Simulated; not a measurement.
# Debye temperature and heat capacity at 100 K of CaPd₂As₂ from its elastic constants

CaPd₂As₂ is a tetragonal metal that becomes superconducting at low temperature. To separate the electronic heat capacity of such a metal from that of the lattice, one needs the Debye temperature, and six elastic constants are enough to estimate it. We derive this estimate, then ask whether the same single number also serves at 100 K, where far more than long sound waves is excited.

## From single crystal to isotropic solid

The elastic energy density is ½ C_ijkl ε_ij ε_kl. In a random polycrystal, uniform strain in all grains (Voigt) gives an upper bound on the moduli, and uniform stress (Reuss) a lower one. Averaging the stiffnesses over orientations gives, for this tetragonal class,

K_V = [2(C₁₁ + C₁₂) + 4C₁₃ + C₃₃]/9

G_V = [M + 3C₁₁ − 3C₁₂ + 12C₄₄ + 6C₆₆]/30

Averaging the compliances instead gives

K_R = c²/M

G_R = 15/[18K_V/c² + 6/(C₁₁ − C₁₂) + 6/C₄₄ + 3/C₆₆]

with the abbreviations

M = C₁₁ + C₁₂ + 2C₃₃ − 4C₁₃

c² = (C₁₁ + C₁₂)C₃₃ − 2C₁₃²

Hill's choice is the mean of the two bounds. This is the first approximation: an isotropic solid replaces the crystal.

## From sound waves to heat capacity

An isotropic solid of density ρ carries one longitudinal and two transverse waves:

ρv_l² = K + 4G/3

ρv_t² = G

In a volume V their modes have the density Vω²/(2π²) · (v_l⁻³ + 2v_t⁻³). One mean velocity reproduces it:

3/v_m³ = 1/v_l³ + 2/v_t³

The second approximation extends this ω² law to all 3N modes, optical ones included, and cuts it off there. With V_a the volume per atom,

q_D = (6π²/V_a)^(1/3)

k_BΘ_D = ħv_m q_D

Summing the heat capacities of harmonic oscillators over this spectrum gives, per mole of atoms,

C_V = 9R (T/Θ_D)³ ∫₀^(Θ_D/T) t⁴eᵗ/(eᵗ − 1)² dt

At high temperature the integrand tends to t² and C_V to 3R. At low temperature the integral tends to 4π⁴/15, so that C_V = βT³ with β ∝ Θ_D⁻³.

## The moduli of CaPd₂As₂

| quantity | symbol | value | unit | origin |
| --- | --- | --- | --- | --- |
| elastic constant C₁₁, ions relaxed, 0 K | C_11 | 148.5 | GPa | computed [1] |
| elastic constant C₁₂, ions relaxed, 0 K | C_12 | 55.22 | GPa | computed [1] |
| elastic constant C₁₃, ions relaxed, 0 K | C_13 | 85.48 | GPa | computed [1] |
| elastic constant C₃₃, ions relaxed, 0 K | C_33 | 156.0 | GPa | computed [1] |
| elastic constant C₄₄, ions relaxed, 0 K | C_44 | 34.09 | GPa | computed [1] |
| elastic constant C₆₆, ions relaxed, 0 K | C_66 | 16.93 | GPa | computed [1] |
| mean atomic mass | M̄ | 80.552 | u | tabulated atomic mass (natural abundance) |
| volume an atom | V_a | 18.533 | Å³ | computed [1] |
| temperature | T | 100 | K | chosen condition |
| highest frequency of the computed spectrum | ν~_max | 254.1 | cm⁻¹ | computed [1] |
| geometric mean frequency of the computed spectrum | ν~_log | 117.2 | cm⁻¹ | computed [1] |

[1] Computed: unnamed code, DFT PBEsol, scalar-relativistic, plane waves, PAW.

Constants: u = 1.6605×10⁻²⁷ kg; ħ = 1.0546×10⁻³⁴ J s; k_B = 1.3806×10⁻²³ J/K; R = 8.3145 J/(mol K); hc/k_B = 1.4388 K per cm⁻¹; h = 6.6261×10⁻³⁴ J s.

The auxiliary quantities, with C₁₁ + C₁₂ = 203.7 GPa, are

M = 203.7 + 2 × 156.0 − 4 × 85.48 = 173.8 GPa

c² = 203.7 × 156.0 − 2 × 85.48² = 17170 GPa²

The bulk moduli follow:

K_V = (2 × 203.7 + 4 × 85.48 + 156.0)/9 = 100.6 GPa

K_R = 17170/173.8 = 98.79 GPa

K = (100.6 + 98.79)/2 = 99.69 GPa

The shear moduli lie further apart:

G_V = (173.8 + 3 × 148.5 − 3 × 55.22 + 12 × 34.09 + 6 × 16.93)/30 = 32.14 GPa

G_R = 15/(18 × 100.6/17170 + 6/93.28 + 6/34.09 + 3/16.93) = 28.68 GPa

G = (32.14 + 28.68)/2 = 30.41 GPa

## Velocities and Debye temperature

With 1 Å³ = 10⁻³⁰ m³ and 1 GPa = 10⁹ Pa,

ρ = 80.552 × 1.6605×10⁻²⁷ kg/(18.533×10⁻³⁰ m³) = 7217 kg/m³

v_l = √[(99.69 + 4 × 30.41/3) × 10⁹/7217] = 4408 m/s

v_t = √(30.41 × 10⁹/7217) = 2053 m/s

v_m = [(1/4408³ + 2/2053³)/3]^(−1/3) = 2312 m/s

The longitudinal wave supplies only about 5 % of the sum of inverse cubes, so Θ_D goes nearly as √G.

Θ_D = (1.0546×10⁻³⁴/1.3806×10⁻²³) × 2312 × [6π²/(18.533×10⁻³⁰)]^(1/3) = 260.1 K

The corresponding cut-off wavenumber is

ν̃_D = 260.1/1.4388 = 180.8 cm⁻¹

## Heat capacity at 100 K

The upper limit of the integral is x_D = 260.1/100 = 2.601. We divide the range into eight equal intervals and apply Simpson's rule: one third of the step, 0.3251, times the weighted sum of the integrand.

Integrand t⁴eᵗ/(eᵗ − 1)² at 9 even points from 0 to the upper limit (arithmetic):

| t | integrand | Simpson weight |
| --- | --- | --- |
| 0 | 0 | 1 |
| 0.3251 | 0.1048 | 4 |
| 0.6502 | 0.4082 | 2 |
| 0.9754 | 0.8794 | 4 |
| 1.300 | 1.472 | 2 |
| 1.626 | 2.130 | 4 |
| 1.951 | 2.798 | 2 |
| 2.276 | 3.422 | 4 |
| 2.601 | 3.962 | 1 |

The integral is 4.277, hence

C_D = 9 × 8.3145 × 4.277/2.601³ = 18.19 J/(mol K)

This is about 73 % of the classical 3R. Differentiating the heat capacity formula shows that at this temperature 1 % more in Θ_D lowers C_D by about 0.6 %.

## Comparison

| quantity | estimate | reference | unit | estimate less reference |
| --- | --- | --- | --- | --- |
| Debye temperature, against measurement (from low-T T^3 heat capacity coefficient) | 260.1 | 276 (a) | K | −16 (−5.8 %) |
| heat capacity at 100 K, against the sum over the computed phonon spectrum | 18.19 | 18.13 (b) | J/(mol K) | +0.060 (+0.3 %) |
| elastic Debye temperature, beside the one that reproduces the spectrum's mean square frequency (the high-temperature limit, a different moment) | 260.1 | 272.0 (b) | K | −12 (−4.4 %) |

(a) Measured: "Superconducting and Normal State Properties of APd2As2 (A = Ca, Sr, Ba) Single Crystals" (2013, arXiv:1304.7148); low-temperature heat capacity; PdAs flux-grown single crystal; derived from low-T T^3 coefficient; fit over all temperatures gives 252(2) K; stated uncertainty 0.36 %.

(b) Full calculation, as in [1].

The heat capacity is held against a sum over the phonon spectrum computed with the same functional, so it tests the Debye form of the spectrum. The elastic and phonon runs used practically the same volume.

The runs behind the computed values (settings):

| task | program | k mesh | q mesh or supercell | cutoff | occupations | volume an atom (Å³) | gap on the mesh (eV) |
| --- | --- | --- | --- | --- | --- | --- | --- |
| elastic | unnamed code | 12×12×12 | none | 420 eV | methfessel-paxton 0.25 eV | 18.533 | none |
| phonons by linear response | unnamed code | 12×12×12 | 4×4×4 | 420 eV | methfessel-paxton 0.2 eV | 18.528 | none |

## Why the heat capacity agrees

The agreement within 0.3 % rests on cancellation. The computed spectrum reaches 254.1 cm⁻¹, well beyond the Debye cut-off. Yet its geometric mean, 117.2 cm⁻¹, lies about a tenth below that of the Debye spectrum, which is ν̃_D e^(−1/3), or about 130 cm⁻¹, because the average of ln(ω/ω_D) with weight ω² is −1/3. The real spectrum is therefore broader on both sides. Flattened acoustic branches add heat capacity, stiff optical modes take it away, and at 100 K the two nearly balance.

At a few tens of kelvin the stiff modes are frozen out while the low, flat branches are already active. The balance is then lost, and the Debye curve lies too low: at 50 K the full phonon sum gives about 9.9 J/(mol K), the Debye formula with the same Θ_D only about 8.6 J/(mol K). Towards high temperature the mean square frequency decides. It calls for 272.0 K rather than 260.1 K, so there the Debye curve lies slightly too high.

## What the missing 16 K says

The measured 276 K comes from the low-temperature T³ term, the regime to which an elastic Debye temperature belongs. The estimate is 5.8 % lower, which means a β nearly 20 % too large, far outside the stated uncertainty of the fit.

The averaging does not explain this. Even the Voigt shear modulus, the upper bound, would raise Θ_D by only about 3 %. The true average of v⁻³ favours the slow directions and probably lowers it. Zero-point motion, absent from the static constants, would normally soften the lattice and also widen the gap.

Nor does the computed lattice seem too soft as a whole. Its heat capacity at 100 K corresponds to a Debye temperature close to 260 K, whereas the fit to the measured heat capacity over all temperatures gives 252 K, a value that thermal expansion pulls down somewhat. What remains, as a conjecture, is that the computed shear constants for long waves are too low. An error of about 12 % in G would suffice.

The softest of them has a structural reason. C₆₆ is 16.93 GPa, while the other in-plane shear stiffness, (C₁₁ − C₁₂)/2, is about 47 GPa. Each Pd–As bond lies in a plane containing the c axis and one of the a axes, so the shear measured by C₆₆ leaves its length unchanged to first order; the other shear stretches or compresses it. The slow waves that weigh most in Θ_D thus include motions that the strong Pd–As bonds resist only weakly.

For CaPd₂As₂, then, the elastic constants give a Debye temperature of 260 K, good to about 6 % against the low-temperature measurement. At 100 K it reproduces the computed lattice heat capacity closely, through a balance that should not be relied on at lower temperatures.

Measured cost of this study's runs, whether or not they are used above (PBEsol, CaAs2Pd2, 5 atoms, cutoff 420 eV), on shared hosts:

| run | k-mesh | q-mesh | dense mesh | hardware | wall time |
| --- | --- | --- | --- | --- | --- |
| cell relaxation | 8×8×8 | – | – | 1 × NVIDIA GB200 with 16 threads of Arm Neoverse V2 | 4.5 s |
| cell relaxation | 10×10×10 | – | – | 1 × NVIDIA GB200 with 16 threads of Arm Neoverse V2 | 4.1 s |
| DFPT phonons and electron-phonon coupling | 12×12×12 | 4×4×4 | 20×20×20 | 1 × NVIDIA GB200 with 16 threads of Arm Neoverse V2 | 4.4 min |
| cell relaxation | 12×12×12 | – | – | 4 threads of Arm Neoverse V2 | 38 s |
| elastic constants | 12×12×12 | – | – | 4 threads of Arm Neoverse V2 | 11 min |

[Starting structures of one or more of these runs were taken from the Materials Project.]
